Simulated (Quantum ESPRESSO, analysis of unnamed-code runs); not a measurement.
# Vibrations at H_S in SrAl2S4 (Cccm) from displaced atoms (Quantum ESPRESSO)

Aim: the highest vibrational modes at H_S in SrAl2S4 (Cccm), charge +1, from forces under small displacements. Model: a cell of 56 host atoms with 1 S taken out and 1 H put in.

Calculated with Quantum ESPRESSO 7.5; Quantum ESPRESSO plane-wave DFT, PBEsol, GBRV 1.5 PBEsol potentials; relaxation and finite-displacement force constants of a defect supercell.

**1. The starting structure**

The cell holds 56 atoms: 8 Sr, 16 Al, 31 S and 1 H. Its edges and angles: a = 14.691 Å, b = 11.974 Å, c = 11.935 Å, α = 75.8°, β = 52.2°, γ = 52.0°. It derives from SrAl2S4. Nearest the centre at fractional (0.324, 0.676, 0.591): H26 at 0.01 Å, Al13 at 2.24 Å, Al10 at 2.29 Å, Sr2 at 3.05 Å, Sr6 at 3.08 Å, S30 at 3.28 Å, S29 at 3.44 Å, S31 at 3.63 Å. The cell carries charge +1.

The host's cell was relaxed beforehand at this level; the supercell's shortest repeat is 11.8 Å, and it is sampled at the zone centre.

**2. Relaxation**

Harmonic modes want a structure without forces; the start is slightly displaced and has no symmetry.

File pw.in:

```
&CONTROL
  calculation = 'relax'
  prefix = 'pwscf'
  outdir = './tmp'
  pseudo_dir = './pseudo'
  tprnfor = .true.
  disk_io = 'low'
  nstep = 90
  forc_conv_thr = 0.00047
  etot_conv_thr = 0.0001
/
&SYSTEM
  ibrav = 0
  nat = 56
  ntyp = 4
  ecutwfc = 45
  ecutrho = 360
  nbnd = 165
  occupations = 'smearing'
  smearing = 'fd'
  degauss = 0.00073499
  tot_charge = 1
  nosym = .true.
/
&ELECTRONS
  conv_thr = 6d-08
  electron_maxstep = 100
  mixing_beta = 0.5
/
&IONS
  ion_dynamics = 'bfgs'
/
ATOMIC_SPECIES
Sr    87.6200 sr_pbesol_v1.uspp.F.UPF
Al    26.9815 al_pbesol_v1.uspp.F.UPF
S     32.0600 s_pbesol_v1.4.uspp.F.UPF
H      1.0080 h_pbesol_v1.4.uspp.F.UPF
CELL_PARAMETERS angstrom
   0.0000000000   10.3661371827   10.4106894955
   5.9156160654    0.0000000000   10.4106894955
   5.9156160654   10.3661371827    0.0000000000
ATOMIC_POSITIONS crystal
Sr     0.3750170931    0.8745879218    0.1254151975
Sr     0.3750857656    0.8734854435    0.6242563170
Sr     0.8755388146    0.3737520011    0.1264005027
Sr     0.8763981688    0.3741160436    0.6243106421
Sr     0.1241720766    0.6257857766    0.3744815182
Sr     0.1228162485    0.6265244064    0.8752386471
Sr     0.6251506251    0.1221957537    0.3729833889
Sr     0.6245764685    0.1258143764    0.8735895120
Al     0.1164904000    0.8798833852    0.1217279875
Al     0.1193669974    0.8807962612    0.6190517010
Al     0.6195268435    0.3790632801    0.1182707186
Al     0.6198487679    0.3789877145    0.6201752530
Al     0.3816231754    0.6175359574    0.3811676735
Al     0.3816300027    0.6184618958    0.8800409609
Al     0.8839496786    0.1180081505    0.3776716176
Al     0.8840317859    0.1161401826    0.8787228772
Al     0.3726611312    0.1284371530    0.3687223902
Al     0.3718412561    0.1289896537    0.8667554506
Al     0.8705369086    0.6293672515    0.3689401559
Al     0.8695594644    0.6294670233    0.8710109856
Al     0.1296475404    0.3705358313    0.1311931644
Al     0.1310932967    0.3686240189    0.6295795626
Al     0.6288842189    0.8692088068    0.1342840592
Al     0.6301887544    0.8669405138    0.6322584471
S      0.3251198404    0.6766913004    0.0894651186
H      0.3223211205    0.6771478255    0.5919311304
S      0.8248085757    0.1745747145    0.0921217357
S      0.8242505493    0.1755754414    0.5909853889
S      0.1757383475    0.8242450521    0.4079238409
S      0.1781791473    0.8227618401    0.9087825271
S      0.6765719065    0.3229384003    0.4096695187
S      0.6753850147    0.3254555382    0.9098814371
S      0.3416995537    0.1558680367    0.0735278340
S      0.3427401388    0.1559632214    0.5715450123
S      0.8418452253    0.6569564057    0.0761287157
S      0.8423231380    0.6583872088    0.5726998205
S      0.1595524262    0.3414597013    0.4254238537
S      0.1575076294    0.3423782840    0.9262708868
S      0.6583512260    0.8420231571    0.4253971794
S      0.6609016020    0.8393761115    0.9257792623
S      0.4167685452    0.9178502256    0.3323762254
S      0.4193704482    0.9159420081    0.8289923835
S      0.9194481144    0.4128257301    0.3317769444
S      0.9163848875    0.4195271707    0.8323916620
S      0.0822271311    0.0847830088    0.1655490391
S      0.0805323824    0.0842832847    0.6693723966
S      0.5828937553    0.5838994509    0.1656951806
S      0.5826849235    0.5813824068    0.6672410030
S      0.0833800843    0.5836414678    0.1647710228
S      0.0835089763    0.5817205552    0.6678887309
S      0.5828455948    0.0815575423    0.1666816854
S      0.5821074989    0.0826706988    0.6673494827
S      0.4197504773    0.4174224001    0.3290820011
S      0.4177262110    0.4175494848    0.8307484950
S      0.9144084280    0.9200807951    0.3334875708
S      0.9174515057    0.9183970634    0.8300002653
K_POINTS gamma
```

The run is started by

```bash
$ OMP_NUM_THREADS=1 mpirun -n 4 pw.x -in pw.in > pw.out
```

The program printed:

```text
[shortened: banners, details of potentials and solvers, and blank lines are left out]
     gamma-point specific algorithms are used
     one sub-group per band group will be used
     scalapack distributed-memory algorithm (size of sub-group:  2*  2 procs)
     bravais-lattice index     =            0
     lattice parameter (alat)  =      27.7629  a.u.
     unit-cell volume          =    8616.3439 (a.u.)^3
     number of atoms/cell      =           56
     number of atomic types    =            4
     number of electrons       =       314.00
     number of Kohn-Sham states=          165
     kinetic-energy cutoff     =      45.0000  Ry
     charge density cutoff     =     360.0000  Ry
     scf convergence threshold =      6.0E-08
     mixing beta               =       0.5000
     number of iterations used =            8  plain     mixing
     energy convergence thresh.=      1.0E-04
     force convergence thresh. =      4.7E-04
     Exchange-correlation= SLA  PW   PSX  PSC
                           (   1   4  10   8   0   0   0)
     nstep                     =           90
     crystal axes: (cart. coord. in units of alat)
               a(1) = (   0.000000   0.705589   0.708621 )
               a(2) = (   0.402657   0.000000   0.708621 )
               a(3) = (   0.402657   0.705589   0.000000 )
     PseudoPot. # 1 for Sr read from file:
     sr_pbesol_v1.uspp.F.UPF
     Pseudo is Ultrasoft + core correction, Zval = 10.0
[...]
PseudoPot. # 2 for Al read from file:
     al_pbesol_v1.uspp.F.UPF
     Pseudo is Ultrasoft + core correction, Zval =  3.0
[...]
PseudoPot. # 3 for S  read from file:
     s_pbesol_v1.4.uspp.F.UPF
     Pseudo is Ultrasoft + core correction, Zval =  6.0
[...]
PseudoPot. # 4 for H  read from file:
     h_pbesol_v1.4.uspp.F.UPF
     Pseudo is Ultrasoft, Zval =  1.0
     atomic species   valence    mass     pseudopotential
     Sr               10.00    87.62000     Sr( 1.00)
     Al                3.00    26.98150     Al( 1.00)
     S                 6.00    32.06000     S ( 1.00)
     H                 1.00     1.00800     H ( 1.00)
     No symmetry found
     site n.     atom                  positions (alat units)
         1        Sr     tau(   1) = (   0.4026578   0.3530995   0.8854969  )
         2        Sr     tau(   2) = (   0.6030755   0.7051247   0.8847643  )
         3        Sr     tau(   3) = (   0.2013897   0.7069573   0.8852742  )
         4        Sr     tau(   4) = (   0.4020230   1.0588835   0.8861412  )
[...]
number of k points=     1  Fermi-Dirac smearing, width (Ry)=  0.0007
                       cart. coord. in units 2pi/alat
        k(    1) = (   0.0000000   0.0000000   0.0000000), wk =   2.0000000
     Dense  grid:   496958 G-vectors     FFT dimensions: ( 180, 144, 144)
     Smooth grid:   175691 G-vectors     FFT dimensions: ( 120, 100, 100)
     starting charge     314.7151, renormalised to     314.0000
     Self-consistent Calculation
     iteration #  1     ecut=    45.00 Ry     beta= 0.50
     total energy              =   -1418.22050862 Ry
     estimated scf accuracy    <       2.92290660 Ry
     iteration #  2     ecut=    45.00 Ry     beta= 0.50
     total energy              =   -1418.75183798 Ry
     estimated scf accuracy    <       0.23804628 Ry
     iteration #  3     ecut=    45.00 Ry     beta= 0.50
     total energy              =   -1418.79640031 Ry
     estimated scf accuracy    <       0.06903028 Ry
[...]
[... 218 further cycles ...]
[...]
estimated scf accuracy    <       0.00000014 Ry
     iteration #  4     ecut=    45.00 Ry     beta= 0.50
     total energy              =   -1418.87924856 Ry
     estimated scf accuracy    <       0.00000002 Ry
     iteration #  5     ecut=    45.00 Ry     beta= 0.50
     total energy              =   -1418.87924857 Ry
     estimated scf accuracy    <          2.1E-09 Ry
     iteration #  6     ecut=    45.00 Ry     beta= 0.50
     End of self-consistent calculation
          k = 0.0000 0.0000 0.0000 ( 21953 PWs)   bands (ev):
   -29.2973 -29.2970 -29.1302 -29.1298 -29.1149 -29.1138 -29.0599 -29.0585
   -11.4394 -11.4268 -11.4016 -11.3911 -11.3777 -11.3652 -11.2895 -11.2439
   -11.2428 -11.2407 -11.2321 -11.2230 -11.2222 -11.2156 -11.2100 -11.2042
   -11.2027 -11.1954 -11.1864 -11.1679 -11.1635 -11.1524 -11.1478 -11.1387
[...]
the Fermi energy is     6.4064 ev
!    total energy              =   -1418.87924857 Ry
     estimated scf accuracy    <          5.1E-10 Ry
     smearing contrib. (-TS)   =       0.00000000 Ry
     internal energy E=F+TS    =   -1418.87924857 Ry
     The total energy is F=E-TS. E is the sum of the following terms:
     one-electron contribution =    -186.94548932 Ry
     hartree contribution      =     219.35020578 Ry
     xc contribution           =    -474.15760301 Ry
     ewald contribution        =    -977.12636202 Ry
     convergence has been achieved in   6 iterations
     Forces acting on atoms (cartesian axes, Ry/au):
     atom    1 type  1   force =     0.00004513    0.00011447    0.00016850
     atom    2 type  1   force =     0.00003853    0.00017400    0.00009508
     atom    3 type  1   force =    -0.00014124    0.00016341   -0.00009107
     atom    4 type  1   force =    -0.00010673    0.00006663    0.00016398
[...]
Total force =     0.002369     Total SCF correction =     0.000060
     Energy error            =      1.2E-05 Ry
     Gradient error          =      4.7E-04 Ry/Bohr
     number of scf cycles    =  30
     number of bfgs steps    =  29
     energy             old  =   -1418.8792369022 Ry
     energy             new  =   -1418.8792485683 Ry
     CASE: energy            _new < energy            _old
     new trust radius        =       0.0036367568 bohr
     new conv_thr            =       0.0000000006 Ry
ATOMIC_POSITIONS (crystal)
Sr               0.3778331259        0.8748567687        0.1200790125
Sr               0.3764558662        0.8834649366        0.6298809765
Sr               0.8776184100        0.3726954683        0.1258866733
Sr               0.8747050764        0.3751536608        0.6264035247
[...]
Self-consistent Calculation
     iteration #  1     ecut=    45.00 Ry     beta= 0.50
     total energy              =   -1418.87925639 Ry
     estimated scf accuracy    <       0.00000387 Ry
     iteration #  2     ecut=    45.00 Ry     beta= 0.50
     total energy              =   -1418.87925705 Ry
     estimated scf accuracy    <       0.00000071 Ry
     iteration #  3     ecut=    45.00 Ry     beta= 0.50
     total energy              =   -1418.87925719 Ry
     estimated scf accuracy    <       0.00000011 Ry
     iteration #  4     ecut=    45.00 Ry     beta= 0.50
     total energy              =   -1418.87925721 Ry
     estimated scf accuracy    <       0.00000002 Ry
     iteration #  5     ecut=    45.00 Ry     beta= 0.50
     total energy              =   -1418.87925722 Ry
     estimated scf accuracy    <          1.4E-09 Ry
     iteration #  6     ecut=    45.00 Ry     beta= 0.50
     End of self-consistent calculation
          k = 0.0000 0.0000 0.0000 ( 21953 PWs)   bands (ev):
   -29.2980 -29.2975 -29.1305 -29.1301 -29.1147 -29.1140 -29.0595 -29.0586
   -11.4398 -11.4273 -11.4021 -11.3917 -11.3783 -11.3657 -11.2897 -11.2441
   -11.2431 -11.2408 -11.2323 -11.2229 -11.2223 -11.2159 -11.2103 -11.2042
   -11.2025 -11.1955 -11.1866 -11.1677 -11.1634 -11.1523 -11.1476 -11.1387
[...]
the Fermi energy is     6.4070 ev
!    total energy              =   -1418.87925722 Ry
     estimated scf accuracy    <          3.2E-10 Ry
     smearing contrib. (-TS)   =       0.00000000 Ry
     internal energy E=F+TS    =   -1418.87925722 Ry
     The total energy is F=E-TS. E is the sum of the following terms:
     one-electron contribution =    -186.95725033 Ry
     hartree contribution      =     219.35529833 Ry
     xc contribution           =    -474.15935575 Ry
     ewald contribution        =    -977.11794946 Ry
     convergence has been achieved in   6 iterations
     Forces acting on atoms (cartesian axes, Ry/au):
     atom    1 type  1   force =     0.00008455    0.00008114    0.00004481
     atom    2 type  1   force =     0.00006901    0.00010886    0.00005082
     atom    3 type  1   force =    -0.00015181    0.00006599   -0.00011678
     atom    4 type  1   force =    -0.00009813    0.00004848    0.00013026
[...]
Total force =     0.001993     Total SCF correction =     0.000045
     Energy error            =      8.6E-06 Ry
     Gradient error          =      4.7E-04 Ry/Bohr
     bfgs converged in  31 scf cycles and  30 bfgs steps
     (criteria: energy <  1.0E-04 Ry, force <  4.7E-04 Ry/Bohr)
     End of BFGS Geometry Optimization
     Final energy             =   -1418.8792572157 Ry
Begin final coordinates
ATOMIC_POSITIONS (crystal)
Sr               0.3778331259        0.8748567687        0.1200790125
Sr               0.3764558662        0.8834649366        0.6298809765
Sr               0.8776184100        0.3726954683        0.1258866733
Sr               0.8747050764        0.3751536608        0.6264035247
[...]
End final coordinates
   JOB DONE.
```

Run time: 34 min. Hardware: 4 MPI ranks of Arm Neoverse V1, shared host; peak memory 3 GiB.

Relaxation path (22 of 31):

```
step  energy less that of the first step (eV)
   0                                   0.0000
   1                                  -0.1901
   3                                  -0.4399
   4                                  -0.5609
   6                                  -0.7353
   7                                  -0.7925
   9                                  -0.8506
  10                                  -0.8646
  11                                  -0.8803
  13                                  -0.9067
  14                                  -0.9133
  16                                  -0.9243
  17                                  -0.9290
  19                                  -0.9352
  20                                  -0.9365
  21                                  -0.9374
  23                                  -0.9391
  24                                  -0.9399
  26                                  -0.9408
  27                                  -0.9410
  29                                  -0.9414
  30                                  -0.9415
```

The atoms that moved most (Å):

```
atom      dx      dy      dz  length
 H26  -0.021  -0.701   0.005   0.702
Al10   0.005  -0.178  -0.003   0.178
 Sr2   0.092   0.073   0.118   0.167
Al13   0.085  -0.137   0.008   0.162
 Sr6   0.070   0.086  -0.100   0.150
 S29   0.012  -0.129  -0.002   0.130
 S53   0.110   0.064  -0.008   0.127
 S47   0.092   0.066  -0.037   0.119
```

From the first step to the last the energy fell by 0.941 eV, and the largest move was 0.70 Å (H26).

**3. Displaced atoms**

Forces at +u and −u give one row of force constants by a central difference; the threshold is tighter, since small differences of forces are read.

4 atoms, the light atom and those nearest to it (Al10, Al13, H26 and S29) are moved by ±0.015 Å along x, y and z, one at a time: 24 runs. The first:

File pw.in:

```
&CONTROL
  calculation = 'scf'
  prefix = 'pwscf'
  outdir = './tmp'
  pseudo_dir = './pseudo'
  tprnfor = .true.
  disk_io = 'low'
/
&SYSTEM
  ibrav = 0
  nat = 56
  ntyp = 4
  ecutwfc = 45
  ecutrho = 360
  nbnd = 165
  occupations = 'smearing'
  smearing = 'fd'
  degauss = 0.00073499
  tot_charge = 1
  nosym = .true.
/
&ELECTRONS
  conv_thr = 1d-09
  electron_maxstep = 100
  mixing_beta = 0.5
  startingpot = 'file'
  startingwfc = 'file'
/
ATOMIC_SPECIES
Sr    87.6200 sr_pbesol_v1.uspp.F.UPF
Al    26.9815 al_pbesol_v1.uspp.F.UPF
S     32.0600 s_pbesol_v1.4.uspp.F.UPF
H      1.0080 h_pbesol_v1.4.uspp.F.UPF
CELL_PARAMETERS angstrom
   0.0000000000   10.3661371827   10.4106894955
   5.9156160654    0.0000000000   10.4106894955
   5.9156160654   10.3661371827    0.0000000000
ATOMIC_POSITIONS crystal
Sr     0.3778331259    0.8748567687    0.1200790125
Sr     0.3764558662    0.8834649366    0.6298809765
[... 3 atom lines left out ...]
Sr     0.1162717374    0.6234470932    0.8901130712
[... 3 atom lines left out ...]
Al     0.1089224442    0.8909453005    0.6123356068
[... 2 atom lines left out ...]
Al     0.3681568097    0.6317534550    0.3813765839
[... 12 atom lines left out ...]
H      0.2905504424    0.7094293133    0.5560427427
[... 3 atom lines left out ...]
S      0.1814094324    0.8184244976    0.8994556380
[... 25 atom lines left out ...]
S      0.9261469880    0.9101524789    0.8289274251
K_POINTS gamma
```

The program printed:

```text
[shortened: banners, details of potentials and solvers, and blank lines are left out]
[banner, memory and clock lines left out]
     gamma-point specific algorithms are used
     one sub-group per band group will be used
     bravais-lattice index     =            0
     lattice parameter (alat)  =      27.7629  a.u.
     unit-cell volume          =    8616.3439 (a.u.)^3
     number of atoms/cell      =           56
     number of atomic types    =            4
     number of electrons       =       314.00
     number of Kohn-Sham states=          165
     kinetic-energy cutoff     =      45.0000  Ry
     charge density cutoff     =     360.0000  Ry
     scf convergence threshold =      1.0E-09
     mixing beta               =       0.5000
     number of iterations used =            8  plain     mixing
     Exchange-correlation= SLA  PW   PSX  PSC
                           (   1   4  10   8   0   0   0)
     crystal axes: (cart. coord. in units of alat)
[...]
The initial density is read from file :
     ./tmp/pwscf.save/charge-density
     Self-consistent Calculation
     iteration #  1     ecut=    45.00 Ry     beta= 0.50
     total energy              =   -1418.87889122 Ry
     estimated scf accuracy    <       0.00077242 Ry
     iteration #  2     ecut=    45.00 Ry     beta= 0.50
[...]
total energy              =   -1418.87912547 Ry
     estimated scf accuracy    <          2.2E-09 Ry
     iteration # 10     ecut=    45.00 Ry     beta= 0.50
[...]
k = 0.0000 0.0000 0.0000 ( 21953 PWs)   bands (ev):
   -29.3003 -29.2999 -29.1337 -29.1334 -29.1108 -29.1100 -29.0593 -29.0585
[...]
the Fermi energy is     6.4083 ev
!    total energy              =   -1418.87912547 Ry
     estimated scf accuracy    <          6.6E-10 Ry
[...]
convergence has been achieved in  10 iterations
     Forces acting on atoms (cartesian axes, Ry/au):
     atom    1 type  1   force =     0.00020987    0.00017540   -0.00020733
[...]
Total force =     0.011792     Total SCF correction =     0.000077
```

It took 83 s on 4 MPI ranks; peak memory 2.8 GiB.

Force on H26 when it is itself moved (eV/Å):

```
move       Fx       Fy       Fz
  −x   0.0575   0.0205  -0.0008
  +x  -0.0573  -0.0055  -0.0009
  −y   0.0125   0.0784  -0.0008
  +y  -0.0135  -0.0649  -0.0009
  −z  -0.0007   0.0058   0.0197
  +z  -0.0007   0.0058  -0.0214
```

The 24 runs took 33 min together.

**4. The modes**

The force constants among the moved atoms are symmetrised, corrected on the diagonal by the sum over all atoms, weighted by the masses and diagonalised.

Frequencies (cm⁻¹): 131, 151, 169, 238, 329, 347, 362, 416, 510, 621, 951, 1206.

The highest, neighbours within 1.3 cm⁻¹ together:

```
mode (cm⁻¹)  modes   mostly on  share
       1206      1         H26   0.98
        951      1         H26   0.99
        621      1         H26   0.95
        510      1        Al10   0.58
        416      1        Al13   0.61
        362      1  2 Al atoms   0.70
        347      1  2 Al atoms   1.00
        329      1  2 Al atoms   0.94
```

With one mass changed (modes that lie mostly on that atom and can be followed):

```
atom  new mass (u)  mode (cm⁻¹)  with the new mass (cm⁻¹)  old over new
 H26         2.014         1206                       862         1.399
 H26         2.014          951                       678         1.403
 H26         2.014          621                       456         1.360
```

**5. What came out**

```
atoms displaced      : 4
highest modes        : 1206, 951, 621, 510 cm⁻¹
highest mode lies on : H26, share 0.98
```

The highest mode lies at 1206 cm⁻¹, with a share of 0.98 on H26. In the relaxed cell the nearest neighbours of H26 are Al13 at 1.80 Å, Al10 at 1.90 Å and S29 at 2.86 Å. A mass of 2.01 u on H26 moves the 1206 cm⁻¹ mode to 862 cm⁻¹, a ratio of 1.399 against 1.414 for the atom alone on a fixed wall. The host's spectrum isn't part of this session; modes inside it are discrete here only because the other atoms are held. The runs told in this session's steps took 67 min of wall time together, on 4 MPI ranks. Limits: harmonic modes at zero temperature, one cell at the zone centre, and PBEsol's own bond lengths, which move frequencies by a few per cent; hydrogen in a bridge or a short hydrogen bond is strongly anharmonic, and modes on the outer displaced atoms depend on the cut.

[Logs are printed without paths, hosts, clocks, repeated set-up lines and the standing remarks that a program may print on its own settings, such as how far it seeks lower states.]

[Hosts, paths, dates, database ids (printed as entryN), source tags and the programs' standing remarks are cut or masked in the printed files.]
